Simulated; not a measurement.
# MoSe2 (model structure): second-harmonic generation and kin

How strongly does MoSe2 (model structure) double the frequency of light? The cell was made here by substitution or stacking, whether or not such a phase is known.

Main program and level: unnamed code; DFT, PBE, plane-wave PAW, default files, scalar-relativistic, independent-particle optical response without local fields.

Most raw output is cut from this account.

**1. The starting structure**

The cell holds 3 atoms: 1 Mo and 2 Se. Cell: a = 3.394 Å, b = 3.394 Å, c = 30.419 Å, α = 90.0°, β = 90.0°, γ = 60.0°. All S replaced by Se in a single layer of MoS2. Vacuum lies along c. The height across the vacuum is the one that the program set for its solve, not the one typed.

**2. Relaxation**

Spectra hang on bond lengths, so the cell is first brought to its minimum.

This step: DFT, PBE, plane-wave PAW, default files, scalar-relativistic, relaxation.

input.yaml

```yaml
crystal:
  lattice:
    - [3.3943956, 0.0, 0.0]
    - [1.6971978, 2.93963283, 0.0]
    - [0.0, 0.0, 19.08115]
  atoms:
    - { symbol: Mo, position: [0.66666667, 0.66666667, 0.5001731] }
    - { symbol: Se, position: [0.0, 0.0, 0.41327313] }
    - { symbol: Se, position: [0.0, 0.0, 0.58672687] }
  periodic: [true, true, false]
kpoints:
  mp_grid: { grid: [8, 8, 1] }
scf:
  occupations: { method: fermi_dirac, width: 0.05 }
hamiltonian:
  xc: pbe
  pseudopotentials: { kind: paw }
output:
  forces: true
  stress: true
relax:
  f_tol: 0.02
  max_steps: 50
  cell: {}
```

Run with:

```bash
> dft run input.yaml --threads 4 --pin off --max-ram 8192MiB --backend cpu --events-out ev --progress --plain --runs-dir out
```

Elapsed: 7.3 s, on 4 threads of Intel Xeon 6975P-C (Granite Rapids), shared host; peak memory 0.65 GiB.

With the open boundary the program solves in a cell lengthened to 30.4 Å along the normal; volumes below are of that cell.

The steps of the relaxation:

```csv
step,energy less that of the first step (eV),largest force component (eV/Å),volume (Å³)
1,0.0000,0.2094,303.53
2,-0.0372,0.0901,286.55
3,-0.0405,0.0889,290.75
4,-0.0409,0.0238,290.51
5,-0.0409,0.0003,290.36
6*,-0.0405,0.0003,290.36
```

Relaxation steps marked * repeat the geometry before them on a plane-wave basis chosen anew for their cell, so energy and pressure can jump there.

The run keeps the 6 symmetry operations that it works with, so distortions that break them were not tested.

```csv
cell as run,before,after,change
a (Å),3.394,3.320,-2.2 %
b (Å),3.394,3.320,-2.2 %
```

The atoms that moved most (Å, along periodic axes as changes of fractional coordinates times the final cell, across vacuum about the mean position):

```csv
atom,dx,dy,dz,length
Se3,0.000,0.000,0.015,0.015
Se2,0.000,0.000,-0.013,0.013
```

Final coordinates:

```xyz
3
Lattice="3.3199 0.0000 0.0000 1.6599 2.8751 0.0000 0.0000 0.0000 30.4194" Properties=species:S:1:pos:R:3
Mo    3.3199    1.9167    9.5417
Se    0.0000    0.0000    7.8728
Se    0.0000    0.0000   11.2106
```

The relaxation ends with a largest force component of 3.2e-4 eV/Å.

**3. Ground state and bands**

First the ground state: is it a metal or has it a gap?

This step: DFT, PBE, plane-wave PAW, default files, scalar-relativistic, ground state.

input.yaml

```yaml
crystal:
  lattice:
    - [3.3198958009, 0.0, 0.0]
    - [1.6599479004, 2.8751141015, 0.0]
    - [0.0, 0.0, 18.34]
  atoms:
    - { symbol: Mo, position: [0.6666666667, 0.6666666667, 0.5000006834] }
    - { symbol: Se, position: [0.0, 0.0, 0.4090021179] }
    - { symbol: Se, position: [0.0, 0.0, 0.5909978821] }
kpoints:
  mp_grid: { grid: [8, 8, 1] }
  band_path:
    path:
      - [0.0, 0.0, 0.0]
      - [0.0, -0.5, 0.0]
      - [0.33333333, -0.33333333, 0.0]
      - [0.0, 0.0, 0.0]
    npoints: 20
scf:
  occupations: { method: fermi_dirac, width: 0.05 }
  n_extra_bands: 7
hamiltonian:
  xc: pbe
  pseudopotentials: { kind: paw }
output:
  forces: true
  stress: true
  populations: true
  write_bands: true
  write_density: true
  write_potential: true
  elf: true
  volumetric_format: npy
```

Elapsed: 2.4 s, on 4 threads; peak memory 0.58 GiB.

Read-outs, printed or worked out from the files:

| Property | Result |
| --- | --- |
| free energy | -15896.2264 eV |
| Fermi energy | 1.423 eV |
| gap by band count | 1.693 eV |
| electrons | 46 |
| symmetry operations | 12 |
| gap on the path | 1.448 eV |
| least direct gap on the path | 1.448 eV |

There is a gap, 1.45 eV on the path.

**4. Spectrum**

With the density converged, the vertical transitions are summed over the zone.

This step: DFT, PBE, plane-wave PAW, default files, scalar-relativistic, independent-particle optical response without local fields.

input.yaml, the sections that differ from step 3:

```yaml
kpoints:
  mp_grid: { grid: [8, 8, 1] }
scf:
  occupations: { method: fixed }
output:
  optics:
    e_range: [0, 15]
    de: 0.05
    sigma: 0.2
    nscf_kmesh: { grid: [21, 21, 1] }
    bands: { spectra_wanted_up_to: 15 }
# crystal, hamiltonian: as in step 3
```

Run time: 20 s. Hardware: 4 threads; peak memory 1.3 GiB.

Numbers from this step:

```
static polarisability along x                         : 8.491 Å
onset (0.5 % absorbance, or the direct gap if higher) : 1.448 eV
strongest absorbance peak                             : 3.135 eV
peak absorbance                                       : 20.30 %
least direct gap on the mesh                          : 1.448 eV
bands summed                                          : 64
spectra valid up to                                   : 21.21 eV
program's estimate of the k-sum error in Im epsilon   : 0.68 %
electrons in the f-sum                                : 22.12
```

The absorbance of the free sheet, E ∥ x or y has structure finer than the step of the table below, so its rows give means over 0.5 eV, whole bins alone (the curve runs from 0 to 15 eV). Peaks (eV: height): 2.45: 19.9, 3.15: 20.3, 3.95: 19.1, 5.75: 16.9, 9.80: 17.0.

Table of absorbance of the free sheet, E ∥ x or y by photon energy; means over each step:

```csv
photon energy (eV),"absorbance of the free sheet, E ∥ x or y (%)"
0.5,0
1.0,0.0440
1.5,2.70
2.0,7.60
2.5,17.2
3.0,17.9
3.5,16.6
4.0,17.7
4.5,15.2
5.0,14.1
5.5,15.5
6.0,13.3
6.5,7.29
7.0,7.18
7.5,4.87
8.0,7.26
8.5,6.98
9.0,9.02
9.5,14.7
10.0,15.7
10.5,14.0
11.0,13.6
11.5,11.9
12.0,9.67
12.5,10.7
13.0,8.20
13.5,7.77
14.0,8.00
14.5,7.40
```

**5. Second-order susceptibility**

The static χ(2) follows from first-order wave functions by the 2n+1 theorem, local fields included.

This step: DFT, PBE, plane-wave PAW, default files, scalar-relativistic, static second-order response by perturbation theory.

input.yaml, the sections that differ from step 4:

```yaml
crystal:
  lattice:
    - [3.3198958009, 0.0, 0.0]
    - [1.6599479004, 2.8751141015, 0.0]
    - [0.0, 0.0, 18.34]
  atoms:
    - { symbol: Mo, position: [0.6666666667, 0.6666666667, 0.5000006834] }
    - { symbol: Se, position: [0.0, 0.0, 0.4090021179] }
    - { symbol: Se, position: [0.0, 0.0, 0.5909978821] }
  periodic: [true, true, false]
dielectric:
  raman: true
# kpoints, scf, hamiltonian: as in step 4
# output: removed
```

It took 9.7 min on 4 threads; peak memory 3.3 GiB.

This step gave:

- largest chi(2) component at low energy: 19.16 nm pm/V

Static second-order susceptibility; symmetry ties some of these components together, cell value times cell height. Chi2, by row:

```csv
component,χ(2) (nm·pm/V)
xxy,19.16
yyy,-19.16
```

**6. Summary of results**

| Item | Value |
| --- | --- |
| gap on the path | 1.45 eV |
| least direct gap on the path | 1.45 eV |
| static polarisability along x | 8.49 Å |
| onset (0.5 % absorbance, or the direct gap if higher) | 1.45 eV |
| strongest absorbance peak | 3.13 eV |
| peak absorbance | 20.3 % |
| largest chi(2) component at low energy (second-order susceptibility) | 19.2 nm pm/V |

The largest component at low energy is 19.2 nm pm/V. In the base spectrum excitons and phonon-assisted transitions are missing, and so are local fields; PBE gaps are as a rule too small, which pulls the onset down and the polarisability up. In the base run ε includes the program's bounded estimate of what the bands above those summed add. In the base run the cell is 18.3 Å high, and the in-plane polarisability is (ε − 1) times that height over 4π; a run in another cell uses its own height.

[Logs are printed without paths, hosts, clocks, repeated set-up lines and the standing remarks that a program may print on its own settings, such as how far it seeks lower states.]

[Hosts, paths, dates, database ids (printed as entryN), source tags and the programs' standing remarks are cut or masked in the printed files.]
